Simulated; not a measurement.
# Ruthenium: deformation potentials of the E₂g Raman line and its stress shift in a c-plane film

## Problem

Hexagonal close-packed ruthenium has one Raman-active vibration, the E₂g doublet, in which neighbouring basal layers slide against each other. Ruthenium films often grow with the c axis upright and under large in-plane stress, so it is worth knowing whether this line can serve as a stress gauge.

The frequencies below were computed with the PBEsol functional. Starting structures of one or more of the runs came from the Crystallography Open Database. On the biaxial path the crystal is strained equally along all directions in the basal plane and is free of stress along c. On the uniaxial path it is stressed along c and free sideways. A further run under hydrostatic tension is withheld as a test.

| quantity | symbol | value | unit | origin |
| --- | --- | --- | --- | --- |
| frequency at rest | ω_0 | 207.52 | cm⁻¹ | computed [1] |
| pressure of the withheld run | P^* | −12.40 | GPa | computed [1] |
| its strain along a | ε_xx^* | 1.379 | % | computed [1] |
| its strain along c | ε_zz^* | 1.191 | % | computed [1] |
| nominal setting of that run (volume ratio) | x^* | 1.04 | – | imposed in the run |
| shift read from a spectrum | Δω | 0.08 | cm⁻¹ | chosen condition |

[1] Computed: unnamed code, plane waves and PAW, PBEsol, linear response at the zone centre, on cells relaxed at the same level.

Rows at ±1 % on the two paths (computed: unnamed code, plane waves and PAW, PBEsol, linear response at the zone centre, on cells relaxed at the same level):

| path | ε_xx (%) | ε_zz (%) | σ (GPa, tension +) | ω (cm⁻¹) |
| --- | --- | --- | --- | --- |
| biaxial | −1.000 | 0.557 | −7.668 | 207.97 |
| biaxial | 1.000 | −0.554 | 6.779 | 206.58 |
| uniaxial | 0.243 | −1.000 | −6.236 | 212.20 |
| uniaxial | −0.224 | 1.000 | 5.943 | 202.76 |

1. Show that two deformation potentials describe the shift under any strain that keeps the hexagonal symmetry, and find them from the two paths.
2. Predict the frequency in the hydrostatic run and the mean shift per GPa of pressure.
3. Find the shift per GPa of in-plane stress in a c-plane film, and the stress and strain that the small shift Δω in the data would stand for.

## Why two potentials suffice

Let Q₁ and Q₂ be the mass-weighted amplitudes of the two partners of the doublet. They obey

Σⱼ Dᵢⱼ Qⱼ = ω² Qᵢ

At rest D is ω₀² times the unit matrix. The first approximation is to keep only the change of D that is linear in strain. A strain that keeps the symmetry cannot mix this doublet with the other zone-centre modes, since none of them has the same symmetry.

A strain that keeps the symmetry has ε_xx = ε_yy and no shear. D must then be unchanged by a third of a turn about c. Any symmetric 2×2 matrix is a multiple of the unit matrix plus a traceless part, and turning the axes by φ turns the two components of that part by 2φ. A third of a turn leaves them unchanged only if both vanish. The doublet therefore stays unsplit, and

ω² = ω₀² + A (ε_xx + ε_yy) + B ε_zz

The atoms sit on sites fixed by symmetry, so no internal coordinate adds a further variable. With Δω = ω − ω₀, the left side gives

ω² − ω₀² = 2ω₀ Δω + Δω²

The second approximation drops Δω². With a = A/(2ω₀) and b = B/(2ω₀),

Δω = a (ε_xx + ε_yy) + b ε_zz

## Two paths, two equations

Let X be the change of ε_xx + ε_yy between the two rows of a path, Z the change of ε_zz, and Δ the change of frequency. Since the rows lie almost evenly about rest, terms quadratic in strain nearly cancel in these differences.

Biaxial path:

X₁ = 2 × (1.000 − (−1.000))/100 = 0.04000

Z₁ = (−0.554 − 0.557)/100 = −0.01111

Δ₁ = 206.58 − 207.97 = −1.390 cm⁻¹

Uniaxial path:

X₂ = 2 × (−0.224 − 0.243)/100 = −0.009340

Z₂ = (1.000 − (−1.000))/100 = 0.02000

Δ₂ = 202.76 − 212.20 = −9.440 cm⁻¹

The potentials satisfy

X₁a + Z₁b = Δ₁

X₂a + Z₂b = Δ₂

Multiplying the first equation by Z₂ and the second by Z₁, then subtracting, removes b. Multiplying the second by X₁ and the first by X₂, then subtracting, removes a. Both results share the determinant

det = X₁Z₂ − X₂Z₁ = 0.04000 × 0.02000 − (−0.009340) × (−0.01111) = 6.962×10⁻⁴

Hence

a = (Δ₁Z₂ − Δ₂Z₁)/det = [(−1.390) × 0.02000 − (−9.440) × (−0.01111)]/(6.962×10⁻⁴) = −190.6 cm⁻¹

b = (X₁Δ₂ − X₂Δ₁)/det = [0.04000 × (−9.440) − (−0.009340) × (−1.390)]/(6.962×10⁻⁴) = −561.0 cm⁻¹

These are shifts per unit strain. Stretching the crystal in either direction softens the mode.

## Hydrostatic stress: the two parts add

With the strains of the withheld run in per cent,

Δω* = (2a ε_xx* + b ε_zz*)/100 = [2 × (−190.6) × 1.379 + (−561.0) × 1.191]/100

Δω* = (−525.7 − 668.2)/100 = −11.9 cm⁻¹

The predicted frequency is 207.52 − 11.9 = 195.6 cm⁻¹. The mean shift per GPa of pressure is

k_P = Δω*/P* = (−11.9)/(−12.40) = 0.960 cm⁻¹/GPa

This is an average over the tension side. The biaxial rows show that a given strain takes less stress in tension than in compression. In the full calculation the coefficient under hydrostatic compression is accordingly smaller, roughly 0.8 cm⁻¹/GPa.

## Film stress: the two parts oppose

A film with a free surface follows the biaxial path, so

k_σ = Δ₁/(σ₂ − σ₁) = (−1.390)/(6.779 − (−7.668)) = −0.0962 cm⁻¹/GPa

In-plane tension softens the mode through a, but it also draws the layers together, which stiffens the mode through b. Between the two biaxial rows these parts, aX₁ and bZ₁, are roughly −7.6 and +6.2 cm⁻¹, and only their small sum remains.

For the upward shift of 0.08 cm⁻¹,

σ = Δω/k_σ = 0.08000/(−0.0962) = −0.832 GPa

ε_xx = Δω × (1.000 − (−1.000)) %/Δ₁ = 0.08000 × 2.000 %/(−1.390) = −0.115 %

Both signs mean compression.

| step | symbol | value | unit |
| --- | --- | --- | --- |
| change of ε_xx + ε_yy on the biaxial path | X_1 | 0.04000 | – |
| change of ε_zz on it | Z_1 | −0.01111 | – |
| change of ε_xx + ε_yy on the uniaxial path | X_2 | −0.009340 | – |
| change of ε_zz on it | Z_2 | 0.02000 | – |
| change on the biaxial path | Δ_1 | −1.390 | cm⁻¹ |
| change on the uniaxial path | Δ_2 | −9.440 | cm⁻¹ |
| determinant | det | 6.962×10⁻⁴ | – |
| potential a, for strain in the plane | a | −190.6 | cm⁻¹ |
| potential b, for strain along c | b | −561.0 | cm⁻¹ |
| predicted shift | Δω^* | −11.9 | cm⁻¹ |
| shift for each GPa of in-plane stress in a c-plane film | k_σ | −0.0962 | cm⁻¹/GPa |
| shift for each GPa of pressure, from the prediction | k_P | 0.960 | cm⁻¹/GPa |
| in-plane stress that it stands for, tension positive | σ | −0.832 | GPa |
| and the in-plane strain | ε_xx | −0.115 | % |

## What the hydrostatic test shows

| quantity | estimate | reference | unit | estimate less reference |
| --- | --- | --- | --- | --- |
| shift under hydrostatic stress | −11.9 | −11.8 (a) | cm⁻¹ | −0.10 (−0.8 %) |

(a) Full calculation of the withheld run, as in [1].

The reference is a full calculation at the same level. The two shifts agree to within one unit of the last printed digit. This supports the linear, two-potential form, but it does not test PBEsol against nature.

The agreement owes something to cancellation. The dropped Δω² term alone would make the downward shift about 3 % larger, yet the reference is slightly smaller than the estimate, so second-order strain terms in D must more than offset it.

The test says little about k_σ, where the main parts subtract. An error of 5 % in a alone would change k_σ by about a quarter. Numerical scatter matters too: zone-centre frequencies of a metal depend on the k mesh and the smearing, and 0.1 cm⁻¹ in one biaxial row changes k_σ by about 7 %.

The biaxial response is also visibly curved. From rest, the line rises by 0.45 cm⁻¹ at 1 % compression and falls by 0.94 cm⁻¹ at 1 % tension. The value of k_σ is thus a slope near rest; from rest to these rows the mean slope is roughly −0.06 cm⁻¹/GPa in compression and −0.14 cm⁻¹/GPa in tension. Full calculations at larger strain show that beyond about 1 % compression the line turns back and falls, so one line position can stand for two different stresses.

At rest and in both biaxial rows the full calculation keeps the hexagonal symmetry and leaves the doublet unsplit, as the symmetry argument requires.

## Use in an experiment

To read film stress, one would subtract the line position of a stress-free ruthenium sample at the same temperature and divide by k_σ. If the line centre is known to about 0.3 cm⁻¹, a rough figure for an ordinary spectrometer, the stress is uncertain by about 3 GPa. Fixing it to 0.5 GPa would require the centre to about 0.05 cm⁻¹, even with an exact coefficient. Laser heating also moves the line, so the film and the stress-free sample must be equally warm under the beam.

The E₂g line is therefore a poor gauge of stress in a c-plane film; X-ray diffraction, which measures the strain directly, is the better choice. Under hydrostatic compression, with the coefficient of roughly 0.8 cm⁻¹/GPa, the same 0.3 cm⁻¹ corresponds to only about 0.4 GPa, so the line is usable there once its coefficient has been calibrated by measurement. No measured coefficient is at hand here, and the computed frequencies are harmonic, adiabatic values at the static volume.

Measured cost of this study's runs, whether or not they are used above (PBEsol, Ru, 2 atoms, cutoff 420 eV), on shared hosts:

| run | k-mesh | hardware | runs | wall time |
| --- | --- | --- | --- | --- |
| cell relaxation | 18×18×10 | 4 threads of Intel Xeon at 2.50GHz (Skylake/Cascade Lake) | 1 | 25 s |
| cell relaxation | 18×18×12 | 4 threads of Intel Xeon at 2.50GHz (Skylake/Cascade Lake) | 17 | 21 to 73 s each |
| DFPT phonons | 18×18×12 | 4 threads of Intel Xeon at 2.50GHz (Skylake/Cascade Lake) | 17 | 55 to 87 s each |
| cell relaxation | 18×18×10 | 4 threads of Arm Neoverse V1 | 1 | 8.9 s |
| cell relaxation | 18×18×12 | 4 threads of Arm Neoverse V1 | 10 | 6.9 to 9 s each |
| DFPT phonons | 18×18×12 | 4 threads of Arm Neoverse V1 | 10 | 27 to 31 s each |
